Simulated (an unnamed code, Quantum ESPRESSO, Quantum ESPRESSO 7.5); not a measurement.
# Mg(0001), 4 layers against a metal electrode

Aim: potential against charge for Mg(0001), 4 layers facing a metal electrode, and the capacitance that follows.

Program: Quantum ESPRESSO 7.5. Level of theory: plane-wave DFT, PBE, GBRV ultrasoft pseudopotentials (geometry by the unnamed code with PAW datasets; geometry under PBE). Results are calculated unless marked as measured.

**Measured values to reproduce.**

For Mg (polycrystalline sample, no single face), “Anisotropic work function of elemental crystals” (2019, arxiv:1902.07811) quotes earlier work: work function, loosely compared (polycrystalline sample, no single face) 3.66 eV.

**1. Starting point**

The cell holds 4 atoms: 4 Mg. Cell: a = 3.210 Å, b = 3.210 Å, c = 22.820 Å, α = 90.0°, β = 90.0°, γ = 60.0°. It derives from Mg. Vacuum lies along c.

**2. Relaxation with the unnamed code**

A relaxation in the unnamed code fixes the structure of this slab for the runs on it.

input.yaml reads:

```yaml
crystal:
  lattice:
    - [3.21, 0.0, 0.0]
    - [1.605, 2.7799415461, 0.0]
    - [0.0, 0.0, 22.81956]
  atoms:
    - { symbol: Mg, position: [0.6666666667, 0.6666666667, 0.3286654081] }
    - { symbol: Mg, position: [0.0, 0.0, 0.4428884694] }
    - { symbol: Mg, position: [0.6666666667, 0.6666666667, 0.5571115306] }
    - { symbol: Mg, position: [0.0, 0.0, 0.6713345919] }
kpoints:
  mp_grid: { grid: [12, 12, 1] }
hamiltonian:
  xc: pbe
scf:
  occupations: { method: fermi_dirac, width: 0.1 }
  convergence: { dr2_threshold: 1.0e-08 }
efield:
  axis: 3
  dipole_correction: true
  ramp_position: 0.97
  ramp_width: 0.04
relax:
  f_tol: 0.01
  constraints: [{ sites: [0, 1] }]
output:
  write_potential: true
  write_density: true
  volumetric_format: npy
```

On the command line:

```
dft run input.yaml --threads 4 --pin off --max-ram 8192MiB --backend cpu --events-out ev --progress --plain --runs-dir out
```

Numbers of over 12 decimals in the logs are rounded to 6 here.

Output:

```text
Engine: dft, aarch64-unknown-linux-gnu
Pseudopotentials: kind: paw
Pseudopotential: Mg, paw, valence charge 10, recommended cutoff 420 eV (normal), Mg.paw
Functional definition: PBE
  parameter kappa = 0.804
  parameter beta = 0.066725
  exchange = pbe_x(kappa = kappa, mu = beta*pi^2/3)
  correlation = pbe_c(beta = beta)
Crystal: 4 atoms, lattice volume = 203.633 Å³
Basis set: ecut = 420 eV, 4085 PW (Γ), exchange–correlation on 48×48×320 points (8 copies of the dense FFT grid, shifted against one another)
Bands: 24, of which v1, the nominal top of the filled ones, is band 20 counted from 1 (19 counted from 0)
Symmetry: 6 space group operations
k-points: 19 of 144 (time reversal used)
Non-local potential: Mg, projectors of the file, l = 0: 3, l = 1: 2, l = 2: 1
PAW form: soft (Blöchl's): semilocal exchange-correlation on the pseudo side does not see the compensation charge
PAW one-centre angular grid: Mg, 110 points (default); XC on 64 Gauss nodes
Initial density: superposition of atomic densities (neutral atoms: chi_scale 0, normalization atom), corrected by the library's trained network
Initial wavefunctions: pseudopotential atomic-orbital guess
Functional: x = pbe(κ = 0.804, μ = 0.219515), c = pbe(β = 0.066725)
SCF iter   1: F=—  HF=-7694.613987 eV  |F-HF|=—  |Δ(HF+E_count)|=         —  Δρ=8.01e-4  dr2=6.54e-3  ethr=1.77e-3  p=-0.001 e·Å  D=-9.54e-4 V/Å  ΔV_dip=0.02 eV  dr2_dipole=2.04e-4  V_vac-E_F(+/−)=3.81/3.79 eV  ⟨swp⟩=7.4  Hψ=2275  notcnv=0
efield: sawtooth ramp at fractional position 0.9700 (set: `efield.ramp_position`, or a place that a band, a saddle search or an elastic batch's reference lends), width 0.0400; the density the first Hamiltonian is built on has a dipole p = -0.001 e·Å; the dipole correction subtracts the counter field D = -9.54e-4 V/Å, which shifts the + side's vacuum level by +0.02 eV against the − side's; the planar-averaged density in the ramp window peaks in size at 5.1e-5 e/Å³
preconditioner: auto → LDOS  [metal: Δε(μ)=0.163 eV  Ē_g=4.553 eV  σ=0.100 eV  W_gap=0.39  n_scr=14 (ndim 8)  ℏωp=7.4 eV  f_vac=0.480  D(μ)=2.23/eV (n_scr^D=10)  β→1.0]
SCF iter   2: F=—  HF=-7694.613884 eV  |F-HF|=—  |Δ(HF+E_count)|=   1.03e-4  Δρ=2.78e-4  dr2=3.02e-4  ethr=1.63e-5  p=-0.000 e·Å  D=-6.64e-5 V/Å  ΔV_dip=0.00 eV  dr2_dipole=1.82e-6  V_vac-E_F(+/−)=3.81/3.81 eV  ⟨swp⟩=2.0  Hψ=701  notcnv=0
SCF iter   3: F=—  HF=-7694.613932 eV  |F-HF|=—  |Δ(HF+E_count)|=   4.76e-5  Δρ=8.95e-5  dr2=3.14e-5  ethr=7.54e-7  p=-0.000 e·Å  D=-1.69e-5 V/Å  ΔV_dip=0.00 eV  dr2_dipole=1.14e-7  V_vac-E_F(+/−)=3.80/3.80 eV  ⟨swp⟩=2.6  Hψ=705  notcnv=0
SCF iter   4: F=—  HF=-7694.613950 eV  |F-HF|=—  |Δ(HF+E_count)|=   1.79e-5  Δρ=2.71e-5  dr2=4.07e-6  ethr=7.85e-8  p=-0.000 e·Å  D=-2.05e-5 V/Å  ΔV_dip=0.00 eV  dr2_dipole=8.65e-8  V_vac-E_F(+/−)=3.79/3.79 eV  ⟨swp⟩=2.9  Hψ=875  notcnv=0
SCF iter   5: F=—  HF=-7694.613933 eV  |F-HF|=—  |Δ(HF+E_count)|=   1.66e-5  Δρ=7.05e-6  dr2=4.58e-7  ethr=1.02e-8  p=-0.000 e·Å  D=-3.95e-6 V/Å  ΔV_dip=0.00 eV  dr2_dipole=7.42e-9  V_vac-E_F(+/−)=3.79/3.79 eV  ⟨swp⟩=1.7  Hψ=492  notcnv=0
SCF iter   6: F=—  HF=-7694.613933 eV  |F-HF|=—  |Δ(HF+E_count)|=   3.64e-7  Δρ=2.57e-6  dr2=4.70e-8  ethr=1.14e-9  p=0.000 e·Å  D=2.17e-6 V/Å  ΔV_dip=-0.00 eV  dr2_dipole=1.54e-10  V_vac-E_F(+/−)=3.79/3.79 eV  ⟨swp⟩=2.7  Hψ=770  notcnv=0
SCF iter   7: F=-7694.613933 eV  HF=-7694.613933 eV  |F-HF|=9.80e-10  |Δ(HF+E_count)|=   2.71e-9  Δρ=2.71e-7  dr2=5.77e-10  ethr=2.50e-11  p=0.000 e·Å  D=3.41e-6 V/Å  ΔV_dip=-0.00 eV  dr2_dipole=2.16e-12  V_vac-E_F(+/−)=3.79/3.79 eV  ⟨swp⟩=8.5  Hψ=2663  notcnv=0
SCF 1 converged in 7 iterations: F = -7694.613933 eV  dr2 = 5.77e-10
  greatest PAW one-centre occupation: 1.000 electrons in one spin orbital (limit 2), on the Mg atom at site 1 (counted from 0), in its partial waves of l = 0
relax step   1: F+E_penalty+E_count = -7694.61393327 eV  Δ(F+E_penalty+E_count) = +0.000e0 eV  max|allowed force component| = 4.415e-2 eV/Å  Δτ_max = 0.0000 Å  (7 SCF iters, accepted)
Initial density: handed on by an earlier stage of this run
Initial wavefunctions: those handed on with the density
iter 1 solved again at ethr=7.17e-6 eV; its pass at ethr=3.10e-3 eV (dr2=2.87e-3 eV) is discarded
SCF iter   1: F=—  HF=-7694.614729 eV  |F-HF|=—  |Δ(HF+E_count)|=         —  Δρ=2.33e-4  dr2=9.78e-4  ethr=7.17e-6  p=0.000 e·Å  D=3.63e-6 V/Å  ΔV_dip=-0.00 eV  dr2_dipole=5.85e-5  V_vac-E_F(+/−)=3.79/3.79 eV  ⟨swp⟩=2.3  Hψ=1580  notcnv=0
efield: sawtooth ramp at fractional position 0.9700 (set: `efield.ramp_position`, or a place that a band, a saddle search or an elastic batch's reference lends), width 0.0400; the density the first Hamiltonian is built on has a dipole p = 0.000 e·Å; the dipole correction subtracts the counter field D = 3.63e-6 V/Å, which shifts the + side's vacuum level by -0.00 eV against the − side's; the planar-averaged density in the ramp window peaks in size at 2.2e-6 e/Å³
preconditioner: auto → LDOS  [metal: Δε(μ)=0.173 eV  Ē_g=4.540 eV  σ=0.100 eV  W_gap=0.41  n_scr=14 (ndim 8)  ℏωp=7.4 eV  f_vac=0.475  D(μ)=2.24/eV (n_scr^D=10)  β→1.0]
SCF iter   2: F=—  HF=-7694.614670 eV  |F-HF|=—  |Δ(HF+E_count)|=   5.90e-5  Δρ=7.86e-5  dr2=3.69e-5  ethr=2.45e-6  p=-0.000 e·Å  D=-7.55e-5 V/Å  ΔV_dip=0.00 eV  dr2_dipole=1.60e-6  V_vac-E_F(+/−)=3.79/3.79 eV  ⟨swp⟩=2.0  Hψ=501  notcnv=0
SCF iter   3: F=—  HF=-7694.614695 eV  |F-HF|=—  |Δ(HF+E_count)|=   2.52e-5  Δρ=2.22e-5  dr2=4.06e-6  ethr=9.22e-8  p=0.000 e·Å  D=1.14e-4 V/Å  ΔV_dip=-0.00 eV  dr2_dipole=1.17e-9  V_vac-E_F(+/−)=3.79/3.79 eV  ⟨swp⟩=2.0  Hψ=778  notcnv=0
SCF iter   4: F=—  HF=-7694.614669 eV  |F-HF|=—  |Δ(HF+E_count)|=   2.59e-5  Δρ=6.12e-6  dr2=4.16e-7  ethr=1.02e-8  p=0.000 e·Å  D=1.30e-4 V/Å  ΔV_dip=-0.00 eV  dr2_dipole=1.99e-8  V_vac-E_F(+/−)=3.79/3.79 eV  ⟨swp⟩=2.0  Hψ=518  notcnv=0
SCF iter   5: F=-7694.614669 eV  HF=-7694.614669 eV  |F-HF|=2.87e-9  |Δ(HF+E_count)|=   1.62e-8  Δρ=1.53e-6  dr2=8.52e-9  ethr=2.50e-11  p=0.000 e·Å  D=1.52e-4 V/Å  ΔV_dip=-0.00 eV  dr2_dipole=1.22e-9  V_vac-E_F(+/−)=3.79/3.79 eV  ⟨swp⟩=7.9  Hψ=2955  notcnv=0
SCF 2 converged in 5 iterations: F = -7694.614669 eV  dr2 = 8.52e-9
relax step   2: F+E_penalty+E_count = -7694.61466923 eV  Δ(F+E_penalty+E_count) = -7.360e-4 eV  max|allowed force component| = 1.544e-2 eV/Å  Δτ_max = 0.0287 Å  (5 SCF iters, accepted)
SCF iter   1: F=—  HF=-7694.614792 eV  |F-HF|=—  |Δ(HF+E_count)|=         —  Δρ=1.38e-4  dr2=5.34e-4  ethr=8.09e-6  p=0.000 e·Å  D=1.52e-4 V/Å  ΔV_dip=-0.00 eV  dr2_dipole=1.53e-4  V_vac-E_F(+/−)=3.79/3.79 eV  ⟨swp⟩=3.7  Hψ=1031  notcnv=0
efield: sawtooth ramp at fractional position 0.9700 (set: `efield.ramp_position`, or a place that a band, a saddle search or an elastic batch's reference lends), width 0.0400; the density the first Hamiltonian is built on has a dipole p = 0.000 e·Å; the dipole correction subtracts the counter field D = 1.52e-4 V/Å, which shifts the + side's vacuum level by -0.00 eV against the − side's; the planar-averaged density in the ramp window peaks in size at 2.3e-6 e/Å³
preconditioner: auto → LDOS  [metal: Δε(μ)=0.181 eV  Ē_g=4.537 eV  σ=0.100 eV  W_gap=0.42  n_scr=14 (ndim 8)  ℏωp=7.4 eV  f_vac=0.474  D(μ)=2.23/eV (n_scr^D=10)  β→1.0]
SCF iter   2: F=—  HF=-7694.614786 eV  |F-HF|=—  |Δ(HF+E_count)|=   5.91e-6  Δρ=5.44e-5  dr2=1.45e-4  ethr=1.34e-6  p=0.000 e·Å  D=3.74e-4 V/Å  ΔV_dip=-0.01 eV  dr2_dipole=7.80e-5  V_vac-E_F(+/−)=3.79/3.79 eV  ⟨swp⟩=1.2  Hψ=613  notcnv=0
SCF iter   3: F=—  HF=-7694.614785 eV  |F-HF|=—  |Δ(HF+E_count)|=   1.24e-6  Δρ=1.82e-5  dr2=1.27e-5  ethr=3.63e-7  p=0.000 e·Å  D=2.94e-4 V/Å  ΔV_dip=-0.01 eV  dr2_dipole=7.60e-6  V_vac-E_F(+/−)=3.79/3.79 eV  ⟨swp⟩=1.1  Hψ=461  notcnv=0
SCF iter   4: F=—  HF=-7694.614800 eV  |F-HF|=—  |Δ(HF+E_count)|=   1.46e-5  Δρ=3.96e-6  dr2=4.69e-7  ethr=3.18e-8  p=0.000 e·Å  D=2.23e-4 V/Å  ΔV_dip=-0.01 eV  dr2_dipole=3.63e-7  V_vac-E_F(+/−)=3.79/3.79 eV  ⟨swp⟩=1.9  Hψ=514  notcnv=0
SCF iter   5: F=—  HF=-7694.614778 eV  |F-HF|=—  |Δ(HF+E_count)|=   2.16e-5  Δρ=9.80e-7  dr2=9.41e-8  ethr=1.17e-9  p=0.000 e·Å  D=2.42e-4 V/Å  ΔV_dip=-0.01 eV  dr2_dipole=6.89e-8  V_vac-E_F(+/−)=3.79/3.79 eV  ⟨swp⟩=1.9  Hψ=495  notcnv=0
SCF iter   6: F=-7694.614778 eV  HF=-7694.614778 eV  |F-HF|=2.52e-9  |Δ(HF+E_count)|=   2.62e-9  Δρ=2.74e-7  dr2=1.78e-9  ethr=2.50e-11  p=0.000 e·Å  D=2.52e-4 V/Å  ΔV_dip=-0.01 eV  dr2_dipole=1.30e-9  V_vac-E_F(+/−)=3.79/3.79 eV  ⟨swp⟩=6.9  Hψ=2644  notcnv=0
SCF 3 converged in 6 iterations: F = -7694.614778 eV  dr2 = 1.78e-9
relax step   3: F+E_penalty+E_count = -7694.61477797 eV  Δ(F+E_penalty+E_count) = -1.087e-4 eV  max|allowed force component| = 7.080e-4 eV/Å  Δτ_max = 0.0164 Å  (6 SCF iters, accepted)
NSCF: frozen V_eff on 19 k-points
the band table was solved once a step of the walk had ended and its energy, with any forces and stress, was formed, with the checks that follow a solve (2370 applications of the Hamiltonian). They found nothing against the state; the energy, forces and stress were not computed again (output.eigenvalues in the input reference)
WARN: The output density's exchange-correlation potential varies sharply where the density is thin. Do not read a vacuum level from v_tot or v_xc, or from such a field of the output density. On a cell that repeats whose density bears no net charge and no dipole along the vacuum's axis use v_es (v_loc + v_h of the components); under efield.dipole_correction with no amplitude use v_es + v_field, which holds any externa [...]
SCF converged after 6 iterations
Free energy (F): -7694.614778 eV
Harris-Foulkes:  -7694.614778 eV  (|F-HF|=2.52e-9)
Internal energy: -7694.543694 eV  (E = F + TS)
E sigma→0 (E₀):  -7694.579236 eV
Entropy (-TS):   -0.071084 eV (-17.771 meV/atom)
Fermi energy:    0.533144 eV
Dipole field:    D = 0.000300 V/Å  (p = 0.000337 e·Å, saw-weighted, corrected)
Work function:   Φ+ = 3.7849 eV   Φ− = 3.7917 eV
Levels:          The Fermi level and band energies are counted from a zero that moves with the ramp; work functions are not
--- Per-component energies (eV) ---
  E_band       = -1635.016641
  E_kinetic    = 297.460317
  E_local      = -25305.773315  (includes V_loc(G=0)·N_el)
  E_nonlocal   = 383.077806
  E_hartree    = 11624.573923
  E_xc         = -112.068557
  E_vxc        = -144.492327  (∫ρ·V_xc dr)
  E_paw        = -1170.712358  (= ΣΔE_a)
  E_vpaw       = -114.431925  (= ΣTr[D̂ρ^β])
  E_aug_tail   = -0.000015  (compensation charges beyond the density's cutoff)
  E_efield     = 0.000000  (sawtooth field / dipole correction)
  E_vefield    = -0.002896  (∫n·V_field dr)
  E_ewald      = 6588.898505
  E_smearing   = -0.071084  (= −TS)
  E_closure    = -0.000000  (closes the sum)
  Σ components = -7694.614778   (vs F -7694.614778, Δ=0.00e0)
--- Forces (eV/Å), atoms counted from 1 ---
  atom   1  Mg    -0.00000000    -0.00000000    -0.04318351
  atom   2  Mg    -0.00000000     0.00000000     0.04332966
  atom   3  Mg     0.00000000    -0.00000000    -0.00070798
  atom   4  Mg     0.00000000     0.00000000     0.00055841
  max |Σ_I F_I| component: 3.42e-6 eV/Å
--- Band table (eV; the first three rows and the last of 19) ---
  k-point 0: bands = [... 16 lower, -6.0018, -5.2268, -3.9547, -2.2118, -0.4522, 1.7243, 3.3086, 4.3230]
  k-point 1: bands = [... 16 lower, -5.8661, -5.0920, -3.8210, -2.0789, -0.3260, 1.8517, 3.4385, 4.4538]
  k-point 2: bands = [... 16 lower, -5.4604, -4.6889, -3.4215, -1.6819, 0.0527, 2.2294, 3.8237, 4.8422]
  k-point 18: bands = [... 16 lower, 0.2457, 0.2515, 0.2619, 0.9161, 0.9327, 0.9392, 2.0907, 2.6931]
--- Relaxed structure (3 steps of the walk, 3 accepted, 0 SCFs on fresh bases) ---
  F+E_penalty+E_count = -7694.61477797 eV   max|allowed force component| = 7.080e-4 eV/Å
  atoms:
    - { symbol: Mg, position: [0.666667, 0.666667, 0.3286654081] }
    - { symbol: Mg, position: [0.0, 0.0, 0.4428884694] }
    - { symbol: Mg, position: [0.666667, 0.666667, 0.557493] }
    - { symbol: Mg, position: [1.7994885966831636e-18, 0, 0.673309] }
```

Run time: 4 s. Hardware: 4 threads of Arm Neoverse V2, shared host; peak memory 0.45 GiB.

Relaxation path:

```csv
step,energy less that of the first step (eV),largest force component (eV/Å)
1,0.0000,0.0442
2,-0.0007,0.0154
3,-0.0008,0.0007
```

Forces are held to the 6 operations that the run works with; a distortion that breaks them can't arise in this run.

The atoms that moved most (Å):

```csv
atom,dx,dy,dz,length
Mg4,0.000,0.000,0.045,0.045
Mg3,0.000,0.000,0.009,0.009
```

 Held were the atoms numbered 1 and 2; the forces quoted are those on the free ones.

This step gave:

- free energy: -7694.6148 eV
- energy at zero smearing: -7694.5792 eV
- smearing term TS: 0.07108 eV
- Fermi energy: 0.5331 eV
- symmetry operations: 6
- work function of the upper face: 3.785 eV
- work function of the lower face: 3.792 eV
- dipole along the normal: 3.37e-4 e·Å

[end of part 1 of 5]

[Logs are printed without paths, hosts, clocks, repeated set-up lines and the standing remarks that a program may print on its own settings, such as how far it seeks lower states.]

[Hosts, paths, dates, database ids (printed as entryN), source tags and the programs' standing remarks are cut or masked in the printed files.]

[Maps of the electrostatic potential energy from the unnamed code leave out the sawtooth potential of an applied field or a dipole correction, so their vacuum need not be flat; planar profiles and work functions include it.]
